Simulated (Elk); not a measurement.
# Magnetic state of CeTe2 from several starts

Does CeTe2 prefer parallel or opposed moments, or none?

Main program and level: Elk 11.2.3 (patched build); PBE with U = 6.70 eV, J = 0.70 eV on Ce f; all-electron APW+lo, Dirac cores, scalar-relativistic bands.

The database entry behind the starting cell differs from later determinations by our own check (an axis about 1.1 % long against later determinations), so it need not match the best structure at ambient conditions.

## (1) The starting structure

It takes space group P4/nmm (No. 129, tetragonal). Conventional cell: a = 4.520 Å, b = 4.520 Å, c = 9.120 Å, α = 90.00°, β = 90.00°, γ = 90.00°. Nearest to Ce lie 9 Te at 3.28 to 3.36 Å. Nearest to Te lie 4 Te at 3.20 Å and 4 Ce at 3.28 Å. Nearest to Te lie 5 Ce at 3.33 to 3.36 Å. Farther neighbours and most contacts between anions are not listed.

Structure file:

```cif
data_structure
_symmetry_space_group_name_H-M 'P4/nmm:1'
_symmetry_Int_Tables_number 129
_cell_length_a 4.5200
_cell_length_b 4.5200
_cell_length_c 9.1200
_cell_angle_alpha 90.000
_cell_angle_beta 90.000
_cell_angle_gamma 90.000
_cell_volume 186.33
loop_
_atom_site_label
_atom_site_type_symbol
_atom_site_symmetry_multiplicity
_atom_site_Wyckoff_symbol
_atom_site_fract_x
_atom_site_fract_y
_atom_site_fract_z
_atom_site_occupancy
Ce1 Ce 2 c 0.50000 0.00000 0.26000 1
Te1 Te 2 a 0.00000 0.00000 0.00000 1
Te2 Te 2 c 0.50000 0.00000 0.62500 1
```

## (2) Run 1 (ferro ++)

The parallel start comes first: it fits the smallest cell, keeps the most symmetry and shows whether parallel moments form. A Hubbard term is added for the open shell, at a value in common use.

The last three numbers of an atom's line are a seed field in its sphere. It points against the wanted moment and shrinks by the factor reducebf each loop.

File elk.in:

```
tasks
  0
  33
  73

xctype
  20

reducebf
  0.6

epsengy
  1e-05

maxscl
  100

rgkmax
  7.0

nempty
  12

swidth
  0.003

lmaxi
  3

spinpol
  .true.

sppath
  './'

avec
  8.54156208331 0.00000000000 0.00000000000
  0.00000000000 8.54156208331 0.00000000000
  0.00000000000 0.00000000000 17.23430225659

atoms
  2
  'Ce.in'
  2
  0.5000000000 0.0000000000 0.2600000000   0.000000 0.000000 -0.075000
  0.0000000000 0.5000000000 0.7400000000   0.000000 0.000000 -0.075000
  'Te.in'
  4
  0.0000000000 0.0000000000 0.0000000000   0.000000 0.000000 0.000000
  0.5000000000 0.5000000000 0.0000000000   0.000000 0.000000 0.000000
  0.5000000000 0.0000000000 0.6250000000   0.000000 0.000000 0.000000
  0.0000000000 0.5000000000 0.3750000000   0.000000 0.000000 0.000000

ngridk
  4 4 2

dft+u
  1 1
  1 3 0.246220 0.025725

plot3d
  0 0 0
  1 0 0
  0 1 0
  0 0 1
  23 23 46
```

Run with:

```console
OMP_NUM_THREADS=2 elk
```

Numbers of over 12 decimals in the logs are rounded to 6 here.

Log:

```text
Warning(gndstate): core states of species 1 leak from the muffin-tin :   0.1322499205E-03
Warning(gndstate): core states of species 2 leak from the muffin-tin :   0.4023070337E-03
Warning(gndstate): forces or DFT+U at lmaxo under 8 : 6
  [figures from our tests cut]: type lmaxo 8 and lmaxapw 10

--- INFO.OUT ---
┌─────────────────────────┐
│ Elk code version 11.2.3 │
└─────────────────────────┘

All units are atomic (Hartree, Bohr, etc.)

┌─────────────────────────────────────────────────┐
│ Ground-state run starting from atomic densities │
└─────────────────────────────────────────────────┘

Lattice vectors :
   8.541562083       0.000000000       0.000000000
   0.000000000       8.541562083       0.000000000
   0.000000000       0.000000000       17.23430226

Reciprocal lattice vectors :
  0.7356014328       0.000000000       0.000000000
   0.000000000      0.7356014328       0.000000000
   0.000000000       0.000000000      0.3645743943

Unit cell volume      :    1257.385098
Brillouin zone volume :   0.1972746566

Muffin-tin inner radius fraction :   0.1000000000E-01

Nuclei treated as point charges

Species : 1 (Ce)
 parameters loaded from : Ce.in
 name : cerium
 nuclear charge    :   -58.00000000
 electronic charge :    58.00000000
 atomic mass :    255415.8431
 muffin-tin radius :    2.800000000
 number of radial points in muffin-tin :   1393
 inner part over the whole radius :   0.9900370278E-02
 number on inner part of muffin-tin    :    996
 approximate nuclear radius :   0.9281611070E-04
 number of mesh points to nuclear radius :    506
 atomic positions (lattice), magnetic fields (Cartesian) :
  1 :   0.25000000  0.25000000  0.26000000    0.00000000  0.00000000 -0.07500000
  2 :  -0.25000000 -0.25000000 -0.26000000    0.00000000  0.00000000 -0.07500000

Species : 2 (Te)
 parameters loaded from : Te.in
 name : tellurium
 nuclear charge    :   -52.00000000
 electronic charge :    52.00000000
 atomic mass :    232600.5708
 muffin-tin radius :    2.600000000
 number of radial points in muffin-tin :   1193
 inner part over the whole radius :   0.9992174838E-02
 number on inner part of muffin-tin    :    851
 approximate nuclear radius :   0.8944870508E-04
 number of mesh points to nuclear radius :    430
 atomic positions (lattice), magnetic fields (Cartesian) :
  1 :  -0.25000000  0.25000000  0.00000000    0.00000000  0.00000000  0.00000000
  2 :   0.25000000 -0.25000000  0.00000000    0.00000000  0.00000000  0.00000000
  3 :   0.25000000  0.25000000 -0.37500000    0.00000000  0.00000000  0.00000000
  4 :  -0.25000000 -0.25000000  0.37500000    0.00000000  0.00000000  0.00000000

Total number of atoms per unit cell :    6
Total muffin-tin volume :    478.3933517
 ratio of muffin-tin to unit cell volume :   0.3804668533

Spin treatment :
 spin-polarised
 global magnetic field (Cartesian) :    0.000000000       0.000000000       0.000000000
 collinear magnetisation in z-direction

Number of Bravais lattice symmetries :   16
Number of crystal symmetries         :   16
Crystal has inversion symmetry
Real symmetric eigensolver will be used

k-point grid :      4     4     2
k-point offset :    0.000000000       0.000000000       0.000000000
k-point set is reduced with full crystal symmetry group
Total number of k-points :       12

Muffin-tin radius times maximum |G+k| :    7.000000000
 using average radius
Maximum |G+k| for APW functions       :    2.625000000
Maximum (1/2)|G+k|²                   :    3.445312500
Maximum |G| for potential and density :    12.00000000
Constant for pseudocharge density :    8
 order of it for each species :   15  15
 order of it for pair densities of each species (exact exchange by exxq0 0: 15) :   11   9
Radial integration step length :    1

G-vector grid sizes :     35    35    70
Number of G-vectors :    36693

Maximum angular momentum used for
 APW functions            :    8
 outer part of muffin-tin :    6
 inner part of muffin-tin :    3

Total nuclear charge    :   -324.0000000
Total core charge       :    236.0000000
Total valence charge    :    88.00000000
Total excess charge     :    0.000000000
Total electronic charge :    324.0000000

Effective Wigner radius, rₛ :   0.9748659384

Number of empty states         :     72
Total number of valence states :    234
Total number of core states    :    236

Third-order local-orbitals added for an l without core states : T
Total number of local-orbitals :    114

Exchange-correlation functional :     20     0     0
 Perdew-Burke-Ernzerhof, Phys. Rev. Lett. 77, 3865 (1996)
 gradient requirement :    1
 generalised gradient approximation (GGA)

DFT+U calculation
 fully localised limit (FLL)
 see Phys. Rev. B 52, R5467 (1995)
 species : 1 (Ce), l = 3, U =   0.24622000, J =   0.02572500

Smearing type :    3
 Fermi-Dirac
Smearing width :   0.3000000000E-02
Effective electronic temperature (K) :    947.3250744

Mixing type :    3
 Broyden mixing, J. Phys. A: Math. Gen. 17, L317 (1984)

Kohn-Sham potential initialised from atomic data

┌──────────────────────────────┐
│ Self-consistent loop started │
└──────────────────────────────┘

┌─────────────────┐
│ Loop number : 1 │
└─────────────────┘

Energies :
 Fermi                       :     0.197413
 sum of occupied eigenvalues :     -27466.991118288
 electron kinetic            :      47737.192530237
 core electron kinetic       :      46957.634320727
 Coulomb                     :     -91533.591610864
 Coulomb potential           :     -73803.961182240
 nuclear-nuclear             :     -4188.7677594827
 electron-nuclear            :     -100961.41798428
 Hartree                     :      13616.594132902
 Madelung                    :     -54631.611019744
 xc potential                :     -1400.2091836461
 xc effective B-field        :    -0.18494633714497E-02
 external B-field            :      0.000000
 exchange                    :     -1105.2407840528
 correlation                 :     -17.685793083102
 DFT+U                       :     0.20808755166037E-03
 electron entropic           :    -0.22644554805409E-02
 total energy                :     -44919.327714131
 (external B-field energy excluded from total)

Density of states at Fermi energy :    78.81512485
 (states/Hartree/unit cell)

Estimated indirect band gap :   0.1449711568E-02
 from k-point 7 to k-point 10
Estimated direct band gap   :   0.7755494842E-02
 at k-point 2

Charges :
 core                        :    236.0000000
 valence                     :    88.00000000
 interstitial                :    14.00238789
 muffin-tins (core leakage)
  species : 1 (Ce)
   atom 1                    :    54.43262464     (  0.1797091624E-03)
[...]
Coulomb potential           :     -73804.997536457
 nuclear-nuclear             :     -4188.7677594827
 electron-nuclear            :     -100960.84520789
 Hartree                     :      13615.790496158
 Madelung                    :     -54631.323702982
 xc potential                :     -1441.7427800825
 xc effective B-field        :    -0.17853079180478E-02
 external B-field            :      0.000000
 exchange                    :     -1105.2239091372
 correlation                 :     -17.685703301980
 DFT+U                       :     0.61602354523497E-04
 electron entropic           :    -0.22832650917919E-02
 total energy                :     -44877.526185623
 (external B-field energy excluded from total)

Density of states at Fermi energy :    78.89475348
 (states/Hartree/unit cell)

Estimated indirect band gap :   0.3356730916E-03
 from k-point 8 to k-point 2
Estimated direct band gap   :   0.7642603963E-03
 at k-point 8

Charges :
 core                        :    236.0000000
 valence                     :    88.00000000
 interstitial                :    14.01478526
 muffin-tins (core leakage)
  species : 1 (Ce)
   atom 1                    :    54.42333544     (  0.1776251744E-03)
   atom 2                    :    54.42333544     (  0.1776251744E-03)
  species : 2 (Te)
   atom 1                    :    50.32809670     (  0.4122672464E-03)
   atom 2                    :    50.32809670     (  0.4122672464E-03)
   atom 3                    :    50.24117522     (  0.4089825124E-03)
   atom 4                    :    50.24117522     (  0.4089825124E-03)
 total in muffin-tins        :    309.9852147
 total calculated charge     :    323.9980465
 total charge                :    324.0000000
 error                       :   0.1953545639E-02

Moments :
 interstitial                :   0.2207939855
 muffin-tins
  species : 1 (Ce)
   atom 1                    :   0.1729533239
   atom 2                    :   0.1729533239
  species : 2 (Te)
   atom 1                    :  -0.2233241781E-01
   atom 2                    :  -0.2233241781E-01
   atom 3                    :  -0.2466646967E-01
   atom 4                    :  -0.2466646967E-01
 total in muffin-tins        :   0.2519088729
 total moment                :   0.4727028584

RMS change in Kohn-Sham potential (target) :    3.025639504     (  0.1000000000E-05)
Absolute change in total energy (target)   :    41.80152851     (  0.1000000000E-04)

[... loops 3 to 26 left out ...]

┌──────────────────┐
│ Loop number : 27 │
└──────────────────┘

Energies :
 Fermi                       :     0.272521
 sum of occupied eigenvalues :     -27450.775141943
 electron kinetic            :      47773.973650913
 core electron kinetic       :      46963.258697946
 Coulomb                     :     -91567.248128669
 Coulomb potential           :     -73755.239816439
 nuclear-nuclear             :     -4188.7677594827
 electron-nuclear            :     -101078.16560562
 Hartree                     :      13699.685236430
 Madelung                    :     -54689.628220449
 xc potential                :     -1469.4443619743
 xc effective B-field        :    -0.64614520149292E-01
 external B-field            :      0.000000
 exchange                    :     -1107.7953501849
 correlation                 :     -17.709838924866
 DFT+U                       :     0.210078
 electron entropic           :    -0.62889462841254E-03
 total energy                :     -44918.570218236
 (external B-field energy excluded from total)

Density of states at Fermi energy :    16.74130542
 (states/Hartree/unit cell)

Estimated indirect band gap :   0.8380718368E-02
 from k-point 8 to k-point 1
Estimated direct band gap   :   0.1340944446E-01
 at k-point 1

Charges :
 core                        :    236.0000000
 valence                     :    88.00000000
 interstitial                :    12.86282822
 muffin-tins (core leakage)
  species : 1 (Ce)
   atom 1                    :    55.55830972     (  0.1322499176E-03)
   atom 2                    :    55.55830972     (  0.1322499176E-03)
  species : 2 (Te)
   atom 1                    :    49.99059518     (  0.4016561831E-03)
   atom 2                    :    49.99059518     (  0.4016561831E-03)
   atom 3                    :    50.01968099     (  0.4023070376E-03)
   atom 4                    :    50.01968099     (  0.4023070376E-03)
 total in muffin-tins        :    311.1371718
 total calculated charge     :    323.9981483
 total charge                :    324.0000000
 error                       :   0.1851708884E-02

Moments :
 interstitial                :  -0.4975284216E-01
 muffin-tins
  species : 1 (Ce)
   atom 1                    :   -1.003344958
   atom 2                    :   -1.003344958
  species : 2 (Te)
   atom 1                    :   0.1090862611E-01
   atom 2                    :   0.1090862611E-01
   atom 3                    :   0.1559816534E-01
   atom 4                    :   0.1559816534E-01
 total in muffin-tins        :   -1.953676333
 total moment                :   -2.003429175

RMS change in Kohn-Sham potential (target) :   0.6532551462E-07 (  0.1000000000E-05)
Absolute change in total energy (target)   :   0.4649664334E-05 (  0.1000000000E-04)

Convergence targets achieved

┌──────────────────┐
│ Loop number : 28 │
└──────────────────┘

Energies :
 Fermi                       :     0.272521
 sum of occupied eigenvalues :     -27450.775143605
 electron kinetic            :      47773.973653633
 core electron kinetic       :      46963.258700319
 Coulomb                     :     -91567.248132584
 Coulomb potential           :     -73755.239821160
 nuclear-nuclear             :     -4188.7677594827
 electron-nuclear            :     -101078.16560862
 Hartree                     :      13699.685235523
 Madelung                    :     -54689.628222004
 xc potential                :     -1469.4443615762
 xc effective B-field        :    -0.64614543856230E-01
 external B-field            :      0.000000
 exchange                    :     -1107.7953502402
 correlation                 :     -17.709838922948
 DFT+U                       :     0.210078
 electron entropic           :    -0.62889410840383E-03
 total energy                :     -44918.570219492
 (external B-field energy excluded from total)

Density of states at Fermi energy :    16.74131618
 (states/Hartree/unit cell)

Estimated indirect band gap :   0.8380497991E-02
 from k-point 8 to k-point 1
Estimated direct band gap   :   0.1340931983E-01
 at k-point 1

Charges :
 core                        :    236.0000000
 valence                     :    88.00000000
 interstitial                :    12.86282822
 muffin-tins (core leakage)
  species : 1 (Ce)
   atom 1                    :    55.55830976     (  0.1322499205E-03)
   atom 2                    :    55.55830976     (  0.1322499205E-03)
  species : 2 (Te)
   atom 1                    :    49.99059509     (  0.4016561805E-03)
   atom 2                    :    49.99059509     (  0.4016561805E-03)
   atom 3                    :    50.01968104     (  0.4023070337E-03)
   atom 4                    :    50.01968104     (  0.4023070337E-03)
 total in muffin-tins        :    311.1371718
 total calculated charge     :    323.9981483
 total charge                :    324.0000000
 error                       :   0.1851708877E-02

Moments :
 interstitial                :  -0.4975544072E-01
 muffin-tins
  species : 1 (Ce)
   atom 1                    :   -1.003346428
   atom 2                    :   -1.003346428
  species : 2 (Te)
   atom 1                    :   0.1090925532E-01
   atom 2                    :   0.1090925532E-01
   atom 3                    :   0.1560014718E-01
   atom 4                    :   0.1560014718E-01
 total in muffin-tins        :   -1.953674050
 total moment                :   -2.003429491

┌──────────────────────────────┐
│ Self-consistent loop stopped │
└──────────────────────────────┘

Warning : core states of species 1 leak from the muffin-tin :   0.1322499205E-03

Warning : core states of species 2 leak from the muffin-tin :   0.4023070337E-03

Warning : forces or DFT+U at lmaxo under 8 : 6

Wrote STATE.OUT
```

Wall time 11 min (2 threads of Arm Neoverse V2, shared host); peak memory 0.52 GiB; 21 min of CPU time.

Spin moment in the muffin-tin sphere by atom:

```tsv
atom	spin moment in the muffin-tin sphere (μB)
Ce1	-1.00
Ce2	-1.00
Te3	0.01
Te4	0.01
Te5	0.02
Te6	0.02
```

Read from the output:

```
density of states at the Fermi level : 0.6152 states/eV/cell
moment between the spheres           : -0.04976 μB
magnetization                        : -2.003 μB
final state                          : ferromagnetic
```

The seeded moments ended reversed as a whole, which leaves the pattern as it was.

After 28 cycles the largest moment stands at 1.00 μB.

(Part 1 of 2 ends here.)

[Logs and program files are shortened in this print: banners, set-up blocks, solver, clock and traceback lines can be left out without a mark of their own.]

[Logs are printed without paths, hosts, clocks, repeated set-up lines and the standing remarks that a program may print on its own settings, such as how far it seeks lower states.]

[Hosts, paths, dates, database ids (printed as entryN), source tags and the programs' standing remarks are cut or masked in the printed files.]

[Where a cell is said to come from a database of computed structures, the database is the Materials Project.]
